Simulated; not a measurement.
Records of electronic-structure calculations. Some values are withheld and marked by numbers in brackets.

```xyz
14
Lattice="6.279 -0.010 0.000 1.593 6.215 0.000 0.000 0.000 19.595" Properties=species:S:1:pos:R:3 subject="Angle-resolved view of monolayer V2O5" method="DFT, PBEsol+U, plane-wave PAW, default files, scalar-relativistic" program="unnamed code" settings_of_one_run="cutoff 420 eV, 4×4×1 k-mesh, Fermi-Dirac occupations, smearing width 0.02 eV, collinear spin, photon energies (21.2, 100, 150, 1486.7, 8047.8) eV, gaussian fwhm 0.3 eV, lorentzian fwhm at zero 0.05 eV, lorentzian slope 0.08 eV per eV, sample temperature 20 K, light unpolarised, analyser angle 54.7 deg from the beam (unpolarised) or the polarisation (linear), emission gaussian fwhm 0.8 eV, emission angle 30 deg from the normal, DOS method Gaussian, spectral half width 0.08 eV, supercell matrix ([1, 0, 0], [0, 1, 0], [0, 0, 1]), paw, PAW set soft 2, starting moments on V, summing to 8 μB" cost="5 runs, 28 min in all on 4 threads of Arm Neoverse V2, shared host (the runs of this entry)" notes="The affinity uses the Kohn–Sham gap, which is too small, so the true affinity is lower and the true ionisation potential usually higher." ionisation_potential="[1]" electron_affinity_kohn_sham="[2]"
O     3.406    1.807   12.053
O     2.382    5.341   11.721
O     1.203    1.801   10.488
V     3.013    1.798   10.538
V     2.909    5.190   10.244
O     4.478    6.115   10.019
O     3.172    3.497    9.920
O     5.972    4.009    9.674
O     4.666    1.391    9.576
V     6.235    2.316    9.351
V     6.131    5.708    9.056
O     1.663    5.715    9.107
O     0.483    2.174    7.874
O     5.739    5.699    7.542
```

Q: Give the missing entries.

[1] ionisation potential (V2O5): 8.77 eV. The valence top of monolayer V2O5 lies 8.77 eV below the vacuum and the lowest empty level 6.21 eV.
[2] electron affinity (Kohn–Sham) (V2O5): 6.21 eV. The valence top of monolayer V2O5 lies 8.77 eV below the vacuum and the lowest empty level 6.21 eV.

[Logs are printed without paths, hosts, clocks, repeated set-up lines and the standing remarks that a program may print on its own settings, such as how far it seeks lower states.]

[Hosts, paths, dates, database ids (printed as entryN), source tags and the programs' standing remarks are cut or masked in the printed files.]

[Maps of the electrostatic potential energy from the program leave out the sawtooth potential of an applied field or a dipole correction, so their vacuum need not be flat; work functions include it.]
